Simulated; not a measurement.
**Screening in Ge2Sb2Te5 (P-3m1)**

Aim: the electronic dielectric constant of Ge2Sb2Te5 (P-3m1) by perturbation theory and the RPA step of G0W0.

Main program and level: unnamed code; linear response on PBE, plane waves, PAW.

In doubt: the program warns that the response may not be converged on this k-mesh (step 2), which bears on dielectric and field responses.

**1. Starting point**

The structure is trigonal, space group P-3m1 (No. 164). The conventional cell has a = 4.294 Å, b = 4.294 Å, c = 17.101 Å, α = 90.00°, β = 90.00°, γ = 120.00°. Nearest to Ge lie 6 Te at 3.00 to 3.04 Å. Nearest to Sb lie 6 Te at 3.01 to 3.20 Å. Te has 6 Ge at 3.04 Å nearest. Nearest to Te lie 3 Ge at 3.00 Å and 3 Sb at 3.20 Å. Nearest to Te lie 3 Sb at 3.01 Å. Farther neighbours and most contacts between anions are not listed.

The cell and positions are those that the Materials Project relaxed with its own functionals (PBE, PBE+U or r2SCAN), kept fixed. Spin-orbit coupling is left out unless a step names it.

**2. Response to a homogeneous field**

The response to a uniform field gives ε∞, a yardstick for the screening that GW builds on its mesh.

This step: dielectric response by perturbation theory, PBE, plane waves, PAW; PAW set soft_1.

The input, input.yaml:

```yaml
crystal:
  lattice:
    - [4.2940644248, 0.0, 0.0]
    - [-2.1470322124, 3.7187688774, 0.0]
    - [0.0, 0.0, 17.101346]
  atoms:
    - { symbol: Ge, position: [0.33333333, 0.66666667, 0.897105] }
    - { symbol: Ge, position: [0.66666667, 0.33333333, 0.102895] }
    - { symbol: Sb, position: [0.0, 0.0, 0.679932] }
    - { symbol: Sb, position: [0.0, 0.0, 0.320068] }
    - { symbol: Te, position: [0.0, 0.0, 0.0] }
    - { symbol: Te, position: [0.66666667, 0.33333333, 0.798458] }
    - { symbol: Te, position: [0.33333333, 0.66666667, 0.201542] }
    - { symbol: Te, position: [0.33333333, 0.66666667, 0.580108] }
    - { symbol: Te, position: [0.66666667, 0.33333333, 0.419892] }
kpoints:
  mp_grid: { grid: [6, 6, 2] }
hamiltonian:
  xc: pbe
  pseudopotentials: { kind: paw, paw: { folder: soft_1 } }
scf:
  occupations: { method: fixed }
dielectric: {}
```

Launch:

```console
$ dft run input.yaml --threads 3 --pin off --max-ram 92160MiB --backend cuda --events-out ev --progress --plain --runs-dir out --devices 1 --max-vram 13GiB
```

Numbers of over 12 decimals in the logs are rounded to 6 here.

Log:

```text
GPUs: using 1 of 1 available (devices: 1).
Engine: dft, x86_64-unknown-linux-gnu
Pseudopotentials: kind: paw
Pseudopotential: Ge, paw, valence charge 14, recommended cutoff 420 eV (normal), soft_1/Ge.paw
Pseudopotential: Sb, paw, valence charge 15, recommended cutoff 420 eV (normal), soft_1/Sb.paw
Pseudopotential: Te, paw, valence charge 16, recommended cutoff 420 eV (normal), soft_1/Te.paw
Functional definition: PBE
  parameter kappa = 0.804
  parameter beta = 0.066725
  exchange = pbe_x(kappa = kappa, mu = beta*pi^2/3)
  correlation = pbe_c(beta = beta)
device memory: the entry about to start is reckoned to put 4.8 GiB on a device that reports 50.2 GiB free (of which the cap on the GPU budget leaves the run 13.0 GiB)
GPU FFT provider: cuFFT
GPU libraries: cuBLAS 13.8.2, cuFFT 12.4.0, cuSOLVER 12.3.4
Crystal: 9 atoms, lattice volume = 273.085 Å³
Basis set: ecut = 420 eV, 5295 PW (Γ), exchange–correlation on 60×60×240 points (8 copies of the dense FFT grid, shifted against one another)
Bands: 83, of which v1, the nominal top of the filled ones, is band 69 counted from 1 (68 counted from 0)
Symmetry: 12 space group operations
k-points: 26 of 72 (irreducible under 2 space group operations, time reversal used)
Non-local potential: Ge, projectors of the file, l = 0: 2, l = 1: 2, l = 2: 3, l = 3: 1
Non-local potential: Sb, projectors of the file, l = 0: 2, l = 1: 2, l = 2: 2, l = 3: 1
Non-local potential: Te, projectors of the file, l = 0: 2, l = 1: 2, l = 2: 2, l = 3: 1
PAW form: soft (Blöchl's): semilocal exchange-correlation on the pseudo side does not see the compensation charge
PAW one-centre angular grid: Ge, 590 points (default); XC on 64 Gauss nodes
PAW one-centre angular grid: Sb, 590 points (default); XC on 64 Gauss nodes
PAW one-centre angular grid: Te, 590 points (default); XC on 64 Gauss nodes
Initial density: superposition of atomic densities (chi_scale 0.1, normalization cell, long waves kept (reshape's long-wave potential 0.31 eV rms))
Initial wavefunctions: pseudopotential atomic-orbital guess
GPU buffer pool allocated for 108000 grid points (all kernels)
GPU transforms: local potential and band sums: pruned to the plane-wave sphere, on 30×30×120
Functional: x = pbe(κ = 0.804, μ = 0.219515), c = pbe(β = 0.066725)
SCF iter   1: F=—  HF=-56460.917063 eV  |F-HF|=—  |Δ(HF+E_count)|=         —  Δρ=1.54e-2  dr2=1.06e1  ethr=3.10e-3  ⟨swp⟩=4.9  Hψ=6909  notcnv=0  defer=299
preconditioner: auto → Resta (q_TF=auto, 2.435 Å⁻¹)  ε∞=4.6  [insulator: Δε(μ)=0.115 eV  Ē_g=8.223 eV  n_scr=66 (ndim 8)  ℏωp=15.6 eV  f_vac=0.005  ε∞_Penn≈4.6]
SCF iter   2: F=—  HF=-56461.175411 eV  |F-HF|=—  |Δ(HF+E_count)|=   2.58e-1  Δρ=1.54e-2  dr2=1.77e1  ethr=3.10e-3  ⟨swp⟩=3.0  Hψ=2809  notcnv=0  defer=255
SCF iter   3: F=—  HF=-56460.341915 eV  |F-HF|=—  |Δ(HF+E_count)|=   8.33e-1  Δρ=7.96e-3  dr2=2.08e-1  ethr=3.10e-3  ⟨swp⟩=2.6  Hψ=2600  notcnv=0  defer=290
SCF iter   4: F=—  HF=-56460.335756 eV  |F-HF|=—  |Δ(HF+E_count)|=   6.16e-3  Δρ=2.89e-3  dr2=4.43e-2  ethr=1.51e-4  ⟨swp⟩=3.0  Hψ=2796  notcnv=0  defer=309
SCF iter   5: F=—  HF=-56460.340262 eV  |F-HF|=—  |Δ(HF+E_count)|=   4.51e-3  Δρ=1.32e-3  dr2=2.28e-2  ethr=3.21e-5  ⟨swp⟩=2.0  Hψ=2174  notcnv=0  defer=312
SCF iter   6: F=—  HF=-56460.338305 eV  |F-HF|=—  |Δ(HF+E_count)|=   1.96e-3  Δρ=4.58e-4  dr2=2.77e-3  ethr=1.65e-5  ⟨swp⟩=3.0  Hψ=2516  notcnv=0  defer=312
SCF iter   7: F=—  HF=-56460.338216 eV  |F-HF|=—  |Δ(HF+E_count)|=   8.93e-5  Δρ=1.26e-4  dr2=1.26e-4  ethr=2.01e-6  ⟨swp⟩=2.0  Hψ=2757  notcnv=0  defer=311
SCF iter   8: F=—  HF=-56460.337635 eV  |F-HF|=—  |Δ(HF+E_count)|=   5.81e-4  Δρ=5.56e-5  dr2=1.46e-5  ethr=9.15e-8  ⟨swp⟩=2.0  Hψ=2848  notcnv=0  defer=234
SCF iter   9: F=—  HF=-56460.338309 eV  |F-HF|=—  |Δ(HF+E_count)|=   6.73e-4  Δρ=2.13e-5  dr2=4.40e-6  ethr=1.06e-8  ⟨swp⟩=2.0  Hψ=3042  notcnv=0  defer=195
SCF iter  10: F=—  HF=-56460.338309 eV  |F-HF|=—  |Δ(HF+E_count)|=   4.17e-7  Δρ=5.10e-6  dr2=1.43e-7  ethr=3.19e-9  ⟨swp⟩=2.0  Hψ=2458  notcnv=0  defer=195
[...]
SCF iter  13: F=—  HF=-56460.338309 eV  |F-HF|=—  |Δ(HF+E_count)|=  7.93e-10  Δρ=3.72e-7  dr2=4.78e-9  ethr=8.65e-12  ⟨swp⟩=2.0  Hψ=2325  notcnv=0  defer=195
SCF iter  14: F=—  HF=-56460.338309 eV  |F-HF|=—  |Δ(HF+E_count)|=  2.69e-10  Δρ=1.48e-7  dr2=3.24e-10  ethr=3.47e-12  ⟨swp⟩=1.9  Hψ=2182  notcnv=0  defer=195
SCF iter  15: F=-56460.338309 eV  HF=-56460.338309 eV  |F-HF|=5.09e-11  |Δ(HF+E_count)|=  1.09e-10  Δρ=5.26e-8  dr2=7.16e-11  ethr=1.00e-12  ⟨swp⟩=12.7  Hψ=9970  notcnv=0
SCF 1 converged in 15 iterations: F = -56460.338309 eV  dr2 = 7.16e-11
  greatest PAW one-centre occupation: 0.998 electrons in one spin orbital (limit 2), on the Ge atom at site 1 (counted from 0), in its partial waves of l = 2
the response reads at least the filled bands of the reference SCF and the lowest empty band at each k-point, and that SCF's band table does not vouch for those bands. The notice of the band table in this run's record says why
device memory: the entry about to start is reckoned to put 0.1 GiB (of the 0.3 GiB reckoned in all, the device holds 0.2 GiB already) on a device that reports 50.1 GiB free (of which the cap on the GPU budget leaves the run 12.8 GiB)
device memory: the entry about to start is reckoned to put 3.7 GiB (of the 3.9 GiB reckoned in all, the device holds 0.2 GiB already) on a device that reports 50.0 GiB free (of which the cap on the GPU budget leaves the run 12.8 GiB)
DFPT response loops at Γ: preconditioner auto → Resta (q_TF=auto, 2.435 Å⁻¹)  ε∞=14.8 (no band partly filled); β = 1.00, the filter's whole step (`scf.mixing.beta` (0.50) is not read by the response loops at its default; to damp them type it under 1.00, their step now; it binds the ground state too); Broyden in place of MSR1
── the response to a field inside a basis, on 12×12×4 k-points: an SCF that follows is theirs, and a resumed run solves both again ──
device memory: the entry about to start is reckoned to put 2.2 GiB on a device that reports 60.3 GiB free (of which the cap on the GPU budget leaves the run 12.8 GiB)
GPU FFT provider: cuFFT
GPU libraries: cuBLAS 13.8.2, cuFFT 12.4.0, cuSOLVER 12.3.4
Bands: 70, of which v1, the nominal top of the filled ones, is band 69 counted from 1 (68 counted from 0)
k-points: 156 of 576 (irreducible under 4 space group operations)
Initial density: handed on by an earlier stage of this run
Initial wavefunctions: pseudopotential atomic-orbital guess (no wavefunctions were taken with the density)
GPU buffer pool allocated for 108000 grid points (all kernels)
GPU transforms: band sums: pruned to the plane-wave sphere, on 30×30×120
Eigensolver: Dense (156 Hₖ)
SCF iter   1: F=—  HF=-56459.703688 eV  |F-HF|=—  |Δ(HF+E_count)|=         —  Δρ=4.67e-4  dr2=5.32e-4  ethr=1.00e-1
preconditioner: auto → Resta (q_TF=auto, 2.435 Å⁻¹)  ε∞=7.4  [insulator: Δε(μ)=0.427 eV  Ē_g=6.163 eV  n_scr=66 (ndim 8)  ℏωp=15.6 eV  f_vac=0.012  ε∞_Penn≈7.4]
SCF iter   2: F=—  HF=-56459.703428 eV  |F-HF|=—  |Δ(HF+E_count)|=   2.60e-4  Δρ=2.49e-4  dr2=1.96e-4  ethr=3.86e-7
SCF iter   3: F=—  HF=-56459.703406 eV  |F-HF|=—  |Δ(HF+E_count)|=   2.25e-5  Δρ=9.39e-5  dr2=1.44e-4  ethr=1.42e-7
SCF iter   4: F=—  HF=-56459.703398 eV  |F-HF|=—  |Δ(HF+E_count)|=   7.53e-6  Δρ=4.35e-5  dr2=2.27e-5  ethr=1.04e-7
SCF iter   5: F=—  HF=-56459.703397 eV  |F-HF|=—  |Δ(HF+E_count)|=   9.27e-7  Δρ=1.65e-5  dr2=1.66e-6  ethr=1.65e-8
SCF iter   6: F=—  HF=-56459.703397 eV  |F-HF|=—  |Δ(HF+E_count)|=   4.52e-8  Δρ=5.32e-6  dr2=1.45e-7  ethr=1.20e-9
SCF iter   7: F=-56459.703397 eV  HF=-56459.703397 eV  |F-HF|=7.01e-9  |Δ(HF+E_count)|=   5.99e-8  Δρ=1.40e-6  dr2=7.36e-9  ethr=1.05e-10
SCF 1 converged in 7 iterations: F = -56459.703397 eV  dr2 = 7.36e-9
  greatest PAW one-centre occupation: 0.998 electrons in one spin orbital (limit 2), on the Ge atom at site 0 (counted from 0), in its partial waves of l = 2
device memory: the entry about to start is reckoned to put 0.1 GiB (of the 1.6 GiB reckoned in all, the device holds 1.5 GiB already) on a device that reports 54.7 GiB free (of which the cap on the GPU budget leaves the run 11.4 GiB)
device memory: the entry about to start is reckoned to put 11.2 GiB (of the 11.3 GiB reckoned in all, the device holds 0.1 GiB already) on a device that reports 56.1 GiB free (of which the cap on the GPU budget leaves the run 12.5 GiB)
DFPT response loops at Γ: preconditioner auto → Resta (q_TF=auto, 2.435 Å⁻¹)  ε∞=11.8 (no band partly filled); β = 1.00, the filter's whole step (`scf.mixing.beta` (0.50) is not read by the response loops at its default; to damp them type it under 1.00, their step now; it binds the ground state too); Broyden in place of MSR1
WARN: field response: inside a basis, on 12×12×4 points, no mesh in reach settles it: take ε∞, Z* and everything formed from them with what they may err, as stated (eps_inf_uncertainty, zstar_uncertainty_e), and compare with field_mesh: kpoints on a denser kpoints.mp_grid
SCF converged after 15 iterations
Free energy (F): -56460.338309 eV
Harris-Foulkes:  -56460.338309 eV  (|F-HF|=5.09e-11)
Internal energy: -56460.338309 eV  (E = F + TS)
E sigma→0 (E₀):  -56460.338309 eV
Fermi energy:    9.232370 eV
--- Per-component energies (eV) ---
  E_band       = -1932.640269
  E_kinetic    = 1362.093326
  E_local      = -15942.033843  (includes V_loc(G=0)·N_el)
  E_nonlocal   = 1527.975517
  E_hartree    = 7589.465341
  E_xc         = -953.676312
  E_vxc        = -820.572195  (∫ρ·V_xc dr)
  E_paw        = -36448.528881  (= ΣΔE_a)
  E_vpaw       = -3239.034751  (= ΣTr[D̂ρ^β])
  E_aug_tail   = 0.000745  (compensation charges beyond the density's cutoff)
  E_ewald      = -13595.634202
  E_smearing   = -0.000000  (= −TS)
  E_closure    = 0.000000  (closes the sum)
  Σ components = -56460.338309   (vs F -56460.338309, Δ=0.00e0)
--- Band table (eV; the first three rows and the last of 26) ---
  k-point 0: bands = [... 65 lower, 7.9659, 8.0896, 8.4004, 9.2324, 9.5072, 9.5072, 9.5544, 10.1499, ... 10 higher]
  k-point 1: bands = [... 65 lower, 7.8852, 7.8852, 8.5331, 9.0949, 9.7323, 9.7323, 9.8016, 9.8016, ... 10 higher]
  k-point 2: bands = [... 65 lower, 7.9100, 8.1680, 8.5684, 9.0034, 9.7843, 9.8263, 10.3526, 10.4307, ... 10 higher]
  k-point 25: bands = [... 65 lower, 7.2743, 7.9387, 8.4359, 8.5754, 9.9044, 10.1549, 10.1874, 11.1880, ... 10 higher]
--- Dielectric response (ions clamped): 3 representative field directions + reference, inside a basis on a mesh of 576 k-points (Σ response iterations 18) ---
  ε∞ (high-frequency dielectric tensor):
       61.719195     0.000000    -0.000000
        0.000000    61.719195    -0.000000
       -0.000000    -0.000000    48.540515
  Born effective charges Z* (e; rows j = field, columns β = displacement):
    site 0:
         8.80041   -0.00000   -0.00000
        -0.00000    8.80041    0.00000
        -0.00000    0.00000    6.60001
    site 1:
         8.80041   -0.00000   -0.00000
        -0.00000    8.80041    0.00000
        -0.00000    0.00000    6.60001
    site 2:
         9.57831   -0.00000   -0.00000
        -0.00000    9.57831    0.00000
        -0.00000    0.00000    5.37346
    site 3:
         9.57831   -0.00000   -0.00000
        -0.00000    9.57831    0.00000
        -0.00000    0.00000    5.37346
    site 4:
        -8.71386    0.00000    0.00000
         0.00000   -8.71386   -0.00000
         0.00000   -0.00000   -6.54523
    site 5:
        -8.05493    0.00000    0.00000
         0.00000   -8.05493   -0.00000
         0.00000   -0.00000   -6.74334
    site 6:
        -8.05493    0.00000    0.00000
         0.00000   -8.05493   -0.00000
         0.00000   -0.00000   -6.74334
    site 7:
        -5.96686    0.00000    0.00000
         0.00000   -5.96686   -0.00000
         0.00000   -0.00000   -1.95751
    site 8:
        -5.96686    0.00000    0.00000
         0.00000   -5.96686   -0.00000
         0.00000   -0.00000   -1.95751
  Z* charge neutrality: 3.107e-1 e pre-enforcement
  solved inside a basis spanned on kpoints, on 12×12×4 k-points, which do not settle them: ε∞ is read to err by 9.0e1, Z* by 1.4e1 e (field_mesh: kpoints solves on kpoints); Z* is corrected for what the basis lacks
```

Elapsed: 2.4 min, on 1 × NVIDIA H100 80GB HBM3 (shared by 6 runs) with 3 threads of AMD EPYC 7R13 (Zen 3), shared host; peak memory 12 GiB; 5.3 min of CPU time.

This step gave:

| Item | Value |
| --- | --- |
| stated error of ε∞ | 90 |

One over ε∞ averages 0.02, well under the quarter of exact exchange in PBE0, which by this rule of thumb may open the gap too far.

High-frequency dielectric tensor:

```
61.72  0.00  0.00
 0.00 61.72  0.00
 0.00  0.00 48.54
```

Born effective charge (e), principal values of the symmetric part by kind of site:

| atom | atoms with these values | low | middle | high | mean |
| --- | --- | --- | --- | --- | --- |
| Ge1 | 2 | 6.60 | 8.80 | 8.80 | 8.07 |
| Sb3 | 2 | 5.37 | 9.58 | 9.58 | 8.18 |
| Te5 | 1 | -8.71 | -8.71 | -6.55 | -7.99 |
| Te6 | 2 | -8.05 | -8.05 | -6.74 | -7.62 |
| Te8 | 2 | -5.97 | -5.97 | -1.96 | -4.63 |

In full for Sb3:

```
9.58 0.00 0.00
0.00 9.58 0.00
0.00 0.00 5.37
```

**3. RPA screening from the G0W0 run**

Now the one-shot GW correction: screening in the RPA, then the self-energy of the levels asked for. This step takes PAW set soft_1 files.

This step: G0W0 on PBE, plane waves, PAW; PAW set soft_1.

input.yaml: that of step 2 with these lines changed.

```diff
@@ -22,2 +22,7 @@
   occupations: { method: fixed }
-dielectric: {}
+gw:
+  n_empty_bands: 1027
+  ecut_chi: 140.0
+  qp_bands: [v3, c3]
+  qp_kpoints: band_edges
+  screening: { model: contour_deformation }
```

Log:

```text
GPUs: using 1 of 1 available (devices: 1).
[...]
GPU FFT provider: cuFFT
GPU libraries: cuBLAS 13.8.2, cuFFT 12.4.0, cuSOLVER 12.3.4
Crystal: 9 atoms, lattice volume = 273.085 Å³
Basis set: ecut = 420 eV, 5295 PW (Γ)
Bands: 83, of which v1, the nominal top of the filled ones, is band 69 counted from 1 (68 counted from 0)
Symmetry: 12 space group operations
[...]
k-points: 14 of 72
[...]
1    71      9.7323    -9.7412    -3.0576   -12.6099  0.7400     9.5447     9.5434  root
[...]
12    69      8.5669   -15.0142     0.4688   -14.1933  0.7379     8.2196     8.2147  root
    12    70      9.9334    -9.4940    -3.3140   -12.6518  0.7428     9.7782     9.7772  root
    12    71      9.9334    -9.4940    -3.3140   -12.6518  0.7428     9.7782     9.7772  root
    12    72     10.1760    -9.5262    -3.3875   -12.7622  0.7392    10.0256    10.0245  root
[key lines of the parts left out:]
SCF converged after 11 iterations
Free energy (F): -56460.338296 eV
Fermi energy:    9.232359 eV
```

The job ended after 5 min (1 × NVIDIA H100 80GB HBM3 (shared by 6 runs) with 3 threads; peak memory 5.3 GiB; 8.6 min of CPU time).

Numbers from this step:

| Quantity | Value |
| --- | --- |
| bands summed | 1096 |
| RPA ε∞ on this mesh (eigenvalues) | 55.05, 134.1, 134.1 |
| plane waves in the screening matrix | 999 |
| G0W0 gap on the mesh | 0.3756 eV |
| k of the valence top | 0, 0, 0 |
| k of the conduction bottom | 0, 0, 0 |
| starting gap on the mesh | 0.2749 eV |
| least direct G0W0 gap on the computed points | 0.3756 eV |

The gap on the mesh goes from 0.27 eV to 0.38 eV, a correction of +0.10 eV. The program marks an edge row as in doubt. Between the two edge states, bare exchange in place of the xc potential would open the gap by 2.77 eV, and correlation takes back 2.67 eV.

Mean over the mesh in bins of 0.25 1/Å. Table of static inverse dielectric function, diagonal by length of q+G:

| length of q+G (Å⁻¹) | static inverse dielectric function, diagonal |
| --- | --- |
| 0.31 | 0.0628 |
| 0.56 | 0.129 |
| 0.78 | 0.201 |
| 1.01 | 0.283 |
| 1.26 | 0.372 |
| 1.51 | 0.455 |
| 1.76 | 0.534 |
| 2.01 | 0.603 |
| 2.26 | 0.662 |
| 2.51 | 0.712 |
| 2.76 | 0.755 |
| 3.00 | 0.793 |
| 3.25 | 0.827 |
| 3.50 | 0.860 |
| 3.75 | 0.889 |
| 4.00 | 0.911 |
| 4.25 | 0.928 |
| 4.50 | 0.942 |
| 4.75 | 0.953 |
| 5.00 | 0.962 |
| 5.25 | 0.969 |
| 5.50 | 0.975 |
| 5.75 | 0.980 |
| 5.97 | 0.984 |

**4. The values together**

Times are wall times on 1 × NVIDIA H100 80GB HBM3 (shared by 6 runs) with 3 threads of AMD EPYC 7R13 (Zen 3), shared host, good to a factor of about two.

| method | mesh | ε∞, low | middle | high | mean | time |
| --- | --- | --- | --- | --- | --- | --- |
| perturbation theory (local fields and xc kernel) | 6×6×2 (response on 576 points) | 48.54 | 61.72 | 61.72 | 57.33 | 2.4 min |
| RPA with local fields, on the GW mesh | 6×6×2 | 55.05 | 134.09 | 134.09 | 107.74 | 5 min |

**5. What came out**

```yaml
perturbation_theory_local_fields_and_xc_kernel: 48.54, 61.72, 61.72
rpa_with_local_fields_on_the_gw_mesh: 55.05, 134.09, 134.09
```

**Reading.** Mean Born effective charge: Ge1 8.07, Sb3 8.18, Te5 -7.99, Te6 -7.62, Te8 -4.63 e. The RPA values on the 6×6×2 mesh average 1.88 times those of perturbation theory (means 107.74 and 57.33, which can hide unlike anisotropies). Without the xc kernel RPA should lie a little lower; it lies higher here. Perturbation theory sums its response on a denser mesh of its own, so the coarser sum of the GW run is the likely cause. Ions are clamped, so the lattice part of the static constant is not in these numbers.

[Paths, hosts, dates, memory and timing lines, banners, echoed tables and standing remarks are left out of the program output.]

[Logs are printed without paths, hosts, clocks, repeated set-up lines and the standing remarks that a program may print on its own settings, such as how far it seeks lower states.]

[Runs of the session that timed out or met a known fault of the program may be left out.]

[Cells called generated may have been cut or substituted from an entry of the Crystallography Open Database or the Materials Project.]

[Hosts, paths, dates, database ids (printed as entryN), source tags and the programs' standing remarks are cut or masked in the printed files.]
